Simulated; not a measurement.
# Bands by layer and vacuum level of the (110) face of hcp Y (16-atom slab), part 3 of 4

How far below the vacuum do the levels of the (110) face of hcp Y (16-atom slab) lie, and where along the normal do they sit?

DFT, PBEsol, plane-wave PAW, default files, scalar-relativistic.

So far, work function, upper face (eV): step 3 (relaxation) 3.07.

## 4. Layer-resolved bands, DOS and potential (continued)

Regions along c: top from 17.9 to 24.5 Å, middle from 11.8 to 17.0 Å.

States with weight above 0.08 nearest the zero at X of the zone, within the window kept, -4.5 to 1.8 eV (levels that the program groups as degenerate share a row):

```tsv
E (eV)	weight, total	weight, top	weight, middle
-0.53	2.00	0.70	0.47
-0.41	2.00	0.65	0.61
-0.09	2.00	0.66	0.41
0.07	2.00	0.42	0.90
0.08	2.00	0.33	0.98
0.24	2.00	0.63	0.37
0.25	2.00	0.23	1.19
0.41	2.00	0.61	0.61
0.47	2.00	0.36	0.97
0.57	2.00	0.59	0.66
```

States with weight above 0.08 nearest the zero at Y of the zone, within the window kept, -4.5 to 1.8 eV (levels that the program groups as degenerate share a row):

```tsv
E (eV)	weight, total	weight, top	weight, middle
-0.77	2.00	0.39	0.95
-0.54	2.00	0.50	0.56
-0.35	2.00	0.81	0.25
-0.32	2.00	0.60	0.49
-0.22	2.00	0.19	1.29
0.00	2.00	0.59	0.61
0.08	2.00	0.36	1.00
0.17	2.00	0.94	0.07
0.34	2.00	0.50	0.71
0.70	2.00	0.98	0.02
```

States with weight above 0.08 nearest the zero at S of the zone, within the window kept, -4.5 to 1.8 eV (levels that the program groups as degenerate share a row):

```tsv
E (eV)	weight, total	weight, top	weight, middle
-1.69	4.00	0.68	2.20
-1.36	4.00	1.65	0.41
-0.05	4.00	1.57	0.54
0.11	4.00	0.86	1.82
0.20	4.00	1.13	1.19
0.29	4.00	0.55	2.01
0.89	4.00	1.80	0.30
0.94	4.00	1.55	0.61
1.13	4.00	0.32	2.71
1.25	4.00	0.56	1.93
```

The largest force component on a free atom is 0.026 eV/Å, so the atoms are at rest for these settings too. At the Fermi level the DOS is 32.05 states/eV a cell, and on the broadened curves Y 4d holds 88 % of the total there.

## 5. Before relaxation

The unrelaxed cell shows how much of the result comes from relaxation.

Contents of input.yaml:

```yaml
crystal:
  lattice:
    - [5.7306, 0.0, 0.0]
    - [0.0, 6.3174821156, 0.0]
    - [0.0, 0.0, 28.7659000001]
  atoms:
    - { symbol: "Y", position: [0.75, 0.333333333, 0.721892936] }
    - { symbol: "Y", position: [0.25, 0.666666667, 0.721892936] }
    - { symbol: "Y", position: [0.75, 0.833333333, 0.658494954] }
    - { symbol: "Y", position: [0.25, 0.166666667, 0.658494954] }
    - { symbol: "Y", position: [0.75, 0.333333333, 0.595096972] }
    - { symbol: "Y", position: [0.25, 0.666666667, 0.595096972] }
    - { symbol: "Y", position: [0.75, 0.833333333, 0.531698991] }
    - { symbol: "Y", position: [0.25, 0.166666667, 0.531698991] }
    - { symbol: "Y", position: [0.75, 0.333333333, 0.468301009] }
    - { symbol: "Y", position: [0.25, 0.666666667, 0.468301009] }
    - { symbol: "Y", position: [0.75, 0.833333333, 0.404903028] }
    - { symbol: "Y", position: [0.25, 0.166666667, 0.404903028] }
    - { symbol: "Y", position: [0.75, 0.333333333, 0.341505046] }
    - { symbol: "Y", position: [0.25, 0.666666667, 0.341505046] }
    - { symbol: "Y", position: [0.75, 0.833333333, 0.278107064] }
    - { symbol: "Y", position: [0.25, 0.166666667, 0.278107064] }
kpoints:
  mp_grid: { grid: [8, 6, 1] }
scf:
  occupations: { method: fermi_dirac, width: 0.05 }
  n_extra_bands: 30
hamiltonian:
  xc: pbesol
  pseudopotentials: { kind: paw }
output:
  forces: true
  write_potential: true
  volumetric_format: []
  efg: { contact_densities: true }
  dos:
    projected: true
    de: 0.05
    e_range: [-30, 12]
    method: { smearing: { sigma: 0.15, scheme: gaussian } }
  eigenstates:
    kpoints:
      - [0.5, 0.0, 0.0]
      - [0.45, 0.0, 0.0]
      - [0.4, 0.0, 0.0]
      - [0.35, 0.0, 0.0]
      - [0.3, 0.0, 0.0]
      - [0.25, 0.0, 0.0]
      # [... 28 more points ...]
      - [0.5, 0.125, 0.0]
      - [0.5, 0.0625, 0.0]
    e_range: [-8.0, 4.0]
    unfold:
      supercell_matrix: [[1, 0, 0], [0, 1, 0], [0, 0, 1]]
      layers:
        axis: 3
        edges: [0.139054, 0.373204, 0.404902, 0.595098, 0.626795, 0.860945]
```

Launch:

```console
$ dft run input.yaml --threads 4 --pin off --max-ram 12288MiB --backend cpu --events-out ev --progress --plain --runs-dir out
```

Numbers of over 12 decimals in the logs are rounded to 6 here.

Log:

```text
[...]
Crystal: 16 atoms, lattice volume = 1041.411 Å³
Basis set: ecut = 420 eV, 20387 PW (Γ), exchange–correlation on 80×90×400 points (8 copies of the dense FFT grid, shifted against one another)
Bands: 118, of which v1, the nominal top of the filled ones, is band 88 counted from 1 (87 counted from 0)
Symmetry: 8 space group operations
[...]
k-points: 20 of 48
[...]
SCF iter   1: F=—  HF=-60715.867481 eV  |F-HF|=—  |Δ(HF+E_count)|=         —  Δρ=3.34e-3  dr2=2.17e0  ethr=1.77e-3  ⟨swp⟩=10.2  Hψ=10506  notcnv=0  defer=2
[...]
SCF iter   8: F=-60715.821104 eV  HF=-60715.821104 eV  |F-HF|=9.90e-9  |Δ(HF+E_count)|=   9.91e-9  Δρ=1.68e-6  dr2=5.47e-8  ethr=5.68e-11  ⟨swp⟩=19.8  Hψ=17589  notcnv=0
SCF 1 converged in 8 iterations: F = -60715.821104 eV  dr2 = 5.47e-8
[...]
SCF converged after 8 iterations
Free energy (F): -60715.821104 eV
[...]
Internal energy: -60715.554948 eV  (E = F + TS)
E sigma→0 (E₀):  -60715.688026 eV
Entropy (-TS):   -0.266157 eV (-16.635 meV/atom)
Fermi energy:    3.247931 eV
[...]
--- Forces (eV/Å), atoms counted from 1 ---
  atom   1  Y      0.00000000    -0.21937791    -0.46623794
  atom   2  Y      0.00000000     0.21937791    -0.46623794
  atom   3  Y     -0.00000000    -0.19174487    -0.03467520
  atom   4  Y     -0.00000000     0.19174487    -0.03467520
  atom   5  Y      0.00000000    -0.04297535     0.29113181
  atom   6  Y      0.00000000     0.04297535     0.29113181
  atom   7  Y      0.00000000     0.03160152     0.01693419
  atom   8  Y     -0.00000000    -0.03160152     0.01693419
  atom   9  Y      0.00000000     0.03160152    -0.01693419
  atom  10  Y     -0.00000000    -0.03160152    -0.01693419
  atom  11  Y      0.00000000    -0.04297535    -0.29113181
  atom  12  Y      0.00000000     0.04297535    -0.29113181
  atom  13  Y     -0.00000000    -0.19174487     0.03467520
  atom  14  Y     -0.00000000     0.19174487     0.03467520
  atom  15  Y      0.00000000    -0.21937791     0.46623794
  atom  16  Y      0.00000000     0.21937791     0.46623794
  max |Σ_I F_I| component: 2.22e-16 eV/Å
[...]
atom   1  Y  V_zz =    +3.529024   η = 0.4498   by run symmetry: allowed
            electrostatic potential = -5706.710297 V   contact ρ = 443172.419223 e/Å³
  atom   2  Y  V_zz =    +3.529024   η = 0.4498   by run symmetry: allowed
            electrostatic potential = -5706.710297 V   contact ρ = 443172.419223 e/Å³
  atom   3  Y  V_zz =    -3.862964   η = 0.4316   by run symmetry: allowed
            electrostatic potential = -5707.611302 V   contact ρ = 443168.036242 e/Å³
  atom   4  Y  V_zz =    -3.862964   η = 0.4316   by run symmetry: allowed
            electrostatic potential = -5707.611302 V   contact ρ = 443168.036242 e/Å³
  atom   5  Y  V_zz =    +2.216660   η = 0.1889   by run symmetry: allowed
            electrostatic potential = -5707.664057 V   contact ρ = 443167.584929 e/Å³
  atom   6  Y  V_zz =    +2.216660   η = 0.1889   by run symmetry: allowed
            electrostatic potential = -5707.664057 V   contact ρ = 443167.584929 e/Å³
  atom   7  Y  V_zz =    +2.903868   η = 0.1104   by run symmetry: allowed
            electrostatic potential = -5707.670232 V   contact ρ = 443168.076559 e/Å³
  atom   8  Y  V_zz =    +2.903868   η = 0.1104   by run symmetry: allowed
            electrostatic potential = -5707.670232 V   contact ρ = 443168.076559 e/Å³
  atom   9  Y  V_zz =    +2.903868   η = 0.1104   by run symmetry: allowed
            electrostatic potential = -5707.670232 V   contact ρ = 443168.076559 e/Å³
  atom  10  Y  V_zz =    +2.903868   η = 0.1104   by run symmetry: allowed
            electrostatic potential = -5707.670232 V   contact ρ = 443168.076559 e/Å³
  atom  11  Y  V_zz =    +2.216660   η = 0.1889   by run symmetry: allowed
            electrostatic potential = -5707.664057 V   contact ρ = 443167.584929 e/Å³
  atom  12  Y  V_zz =    +2.216660   η = 0.1889   by run symmetry: allowed
            electrostatic potential = -5707.664057 V   contact ρ = 443167.584929 e/Å³
  atom  13  Y  V_zz =    -3.862964   η = 0.4316   by run symmetry: allowed
            electrostatic potential = -5707.611302 V   contact ρ = 443168.036242 e/Å³
  atom  14  Y  V_zz =    -3.862964   η = 0.4316   by run symmetry: allowed
            electrostatic potential = -5707.611302 V   contact ρ = 443168.036242 e/Å³
  atom  15  Y  V_zz =    +3.529024   η = 0.4498   by run symmetry: allowed
            electrostatic potential = -5706.710297 V   contact ρ = 443172.419223 e/Å³
  atom  16  Y  V_zz =    +3.529024   η = 0.4498   by run symmetry: allowed
            electrostatic potential = -5706.710297 V   contact ρ = 443172.419223 e/Å³
--- Band table (eV; the first three rows and the last of 20) ---
  k-point 0: bands = [... 84 lower, 2.9001, 2.9350, 2.9355, 3.0073, 3.0471, 3.2177, 3.2671, 3.4323, ... 26 higher]
  k-point 1: bands = [... 84 lower, 2.9189, 2.9246, 2.9745, 2.9840, 3.1101, 3.2155, 3.2640, 3.4049, ... 26 higher]
  k-point 2: bands = [... 84 lower, 2.8793, 2.8869, 2.9678, 3.0535, 3.1673, 3.2144, 3.2381, 3.4101, ... 26 higher]
  k-point 19: bands = [... 84 lower, 3.3667, 3.3667, 3.3667, 3.3667, 3.4669, 3.4669, 3.4669, 3.4669, ... 26 higher]
```

It took 2.3 min on 4 threads of Arm Neoverse V1, shared host; peak memory 4.5 GiB.

This step gave:

* free energy: -60715.8211 eV
* energy at zero smearing: -60715.6880 eV
* smearing term TS: 0.2662 eV
* Fermi energy: 3.248 eV
* share of occupied states in no projected shell: 0.0076 of the occupied states in the window
* DOS at the Fermi level: 32.61 states/eV/cell
* work function, upper face: 3.011 eV
* work function, lower face: 3.011 eV

A(k,E), total over k along the path and E. Zero: Fermi level.

Values in eV⁻¹, 12 rows by 16 columns, each cell a mean:
```
13.0 14.0 15.8 18.6 19.4 18.2 17.7 17.4 17.6 18.3 16.9 14.5 13.3 13.2 12.9 12.5
18.4 16.0 13.0 10.1  9.0  9.2  9.4  9.6  9.6  9.6 10.5 13.6 15.6 17.0 19.0 19.1
14.5 14.2 14.7 13.0 12.3 12.3 13.5 15.8 16.0 16.0 15.3 14.6 14.4 14.1 11.8 13.4
 7.4  9.5 10.5 12.1 12.7 12.7 11.4 10.6 10.8 10.2  9.0  4.8  2.9  4.9  7.2  7.3
 5.3  4.8  4.9  4.1  3.9  4.4  4.6  3.4  2.8  3.3  6.1 11.6 13.9 10.3  7.2  6.1
 3.6  2.8  1.6  1.3  1.2  1.4  2.5  3.6  4.6  4.3  4.6  3.9  3.2  4.6  4.4  3.1
 1.9  2.0  1.7  1.5  1.4  1.4  1.8  2.8  2.6  2.5  1.0  0.2  0.2  0.2  1.1  2.1
 0.1  0.6  1.4  2.1  2.4  2.1  1.3  0.4  0.1  0.1  0.1  0.1  0.1  0.1  0.1  0.1
 0.1  0.1  0.1  0.2  0.2  0.2  0.1  0.1  0.1  0.1  0.0  0.0  0.0  0.0  0.0  0.0
 0.0  0.0  0.0  0.0  0.0  0.0  0.0  0.0  0.0  0.0  0.0  0.0  0.0  0.0  0.0  0.0
 0.0  0.0  0.0  0.0  0.0  0.0  0.0  0.0  0.0  0.0  0.0  0.0  0.0  0.0  0.0  0.0
 0.0  0.0  0.0  0.0  0.0  0.0  0.0  0.0  0.0  0.0  0.0  0.0  0.0  0.0  0.0  0.0
```
Columns: k along the path (Å⁻¹) from 0 to 2.09 (not evenly spaced); rows upwards: E (eV) from -7.7 to 1.82.

Peaks of A(k,E) at the labelled points: for each region the eleven nearest the zero at most, each over 6 % of that point's highest, and the highest may be left out; weight and spread sum the levels within three half widths or 0.3 eV, so near peaks share levels. Peaks of the spectral function, the first 40 of 131 rows:

```tsv
point	weight on	E (eV)	A (1/eV)	weight near the peak	rms spread of levels (eV)
X	total	-0.86	14.61	4	0.086
X	total	-0.52	15.74	4	0.058
X	total	-0.4	15.93	4	0.058
X	total	-0.04	17.36	6	0.075
X	total	0.12	24.95	14	0.146
X	total	0.28	33.95	14	0.148
X	total	0.36	32.76	16	0.175
X	total	0.56	22.61	14	0.172
X	total	0.6	22.61	10	0.147
X	total	0.76	17.68	10	0.17
X	total	0.92	19.43	8	0.148
X	top	-0.86	4.102	1.183	0.086
X	top	-0.52	5.229	1.349	0.058
X	top	-0.4	5.274	1.349	0.058
X	top	-0.04	5.247	1.43	0.075
X	top	0.08	5.21	2.966	0.152
X	top	0.28	7.769	3.24	0.153
X	top	0.36	8.076	3.695	0.174
X	top	0.56	6.238	3.365	0.166
X	top	0.76	4.194	2.8	0.174
X	top	0.92	6.371	2.087	0.131
X	top	0.98	5.58	2.087	0.131
X	middle	-1.02	3.154	0.98	0.085
X	middle	-0.86	4.192	0.98	0.085
X	middle	-0.52	4.427	1.113	0.058
X	middle	-0.4	4.538	1.113	0.058
X	middle	-0.04	4.881	2.387	0.065
X	middle	0.12	11.61	5.595	0.133
X	middle	0.28	13.5	5.748	0.143
X	middle	0.38	12.7	5.75	0.161
X	middle	0.6	8.715	3.872	0.148
X	middle	0.76	6.727	3.179	0.161
X	middle	1	5.316	2.705	0.169
Γ	total	-1.2	8.789	5	0.194
Γ	total	-1.08	10.4	4	0.154
Γ	total	-1	10.36	6	0.181
Γ	total	-0.66	30.76	10	0.121
Γ	total	-0.44	20.3	13	0.176
Γ	total	-0.32	23.96	9	0.138
Γ	total	0	12.64	5	0.154
```

The DOS has structure finer than the step of the table below, so its rows give means over 1 eV, whole bins alone (the curve runs from -25.4 to 1.48 eV). Peaks (eV: height): total -23.4: 63.3, -22.5: 154; Y 4d -0.1: 28.8, 1.3: 31.9; Y 5s -22.6: 0.763, -2.0: 5.80; Y 5p* 0.2: 2.57, 1.3: 3.37; Y 4p -23.4: 62.7, -22.5: 153.

* holds the states left over by the projection beside any projected weight of its own. DOS against E, zero at the Fermi level; means over each step; values in states/eV/cell:

```tsv
E (eV)	total	Y 4d	Y 5s	Y 5p*	Y 4p
-24	4.16	0.0234	0.0140	0	4.13
-23	60.0	0.506	0.309	0	59.2
-22	31.8	0.153	0.0550	0	31.6
-21	0	0	0	0	0
-20	0	0	0	0	0
-19	0	0	0	0	0
-18	0	0	0	0	0
-17	0	0	0	0	0
-16	0	0	0	0	0
-15	0	0	0	0	0
-14	0	0	0	0	0
-13	0	0	0	0	0
-12	0	0	0	0	0
-11	0	0	0	0	0
-10	0	0	0	0	0
-9	0	0	0	0	0
-8	0	0	0	0	0
-7	0	0	0	0	0
-6	0	0	0	0	0
-5	0.0358	6.9e-5	0.0355	2.1e-4	0
-4	1.63	0.0319	1.58	0.0260	0
-3	3.99	0.447	3.43	0.108	0
-2	9.74	4.32	5.14	0.275	0
-1	18.0	14.3	3.23	0.528	0
0	28.3	24.8	1.57	1.90	0
```

The planar mean, electrostatic potential oscillates, so the rows of the table below give means over windows of 1.87 Å about each position, cut where the curve ends. Its maxima inside the range that stand out by 2 % of the span (Å: eV): 8.9: -3.28, 10.8: -3.19, 12.5: -3.20, 14.4: -3.20, 16.3: -3.20, 18.0: -3.19, 19.8: -3.28. Its minima: 8.1: -7.55, 9.8: -7.13, 11.7: -7.29, 13.5: -7.31, 15.2: -7.31, 17.1: -7.29, 19.0: -7.13, 20.7: -7.55.

From the Fermi level. The planar mean, electrostatic potential by z; means over each step:

z (Å), planar mean, electrostatic potential (eV) and a bar from the least value:
```
     0.94       3.01 ##############################
     2.81       3.01 ##############################
     4.68       2.96 ##############################
     6.54       0.92 #######################
     8.42      -5.54 
    10.29      -5.36 #
    12.16      -5.45 
    14.03      -5.49 
    15.90      -5.48 
    17.77      -5.44 
    19.64      -5.53 
    21.50      -2.61 ##########
    23.38       2.78 #############################
    25.25       3.01 ##############################
    27.11       3.01 ##############################
```

Levels are drawn here with a half width of 0.05 eV, so heights of A(k,E) don't compare between steps with other widths.

The two runs compared:

```tsv
quantity	this run	base run	difference
work function, upper face (eV)	3.0108	3.0642	-0.0534
work function, lower face (eV)	3.0108	3.0642	-0.0534
DOS at the Fermi level (states/eV/cell)	32.613	32.055	0.558
```

One result that differs is the work function, upper face, 3.01 eV against 3.06 eV.

[end of part 3 of 4]

[Logs are printed without paths, hosts, clocks, repeated set-up lines and the standing remarks that a program may print on its own settings, such as how far it seeks lower states.]

[Hosts, paths, dates, database ids (printed as entryN), source tags and the programs' standing remarks are cut or masked in the printed files.]

[Maps of the electrostatic potential energy from the program leave out the sawtooth potential of an applied field or a dipole correction, so their vacuum need not be flat; work functions include it.]
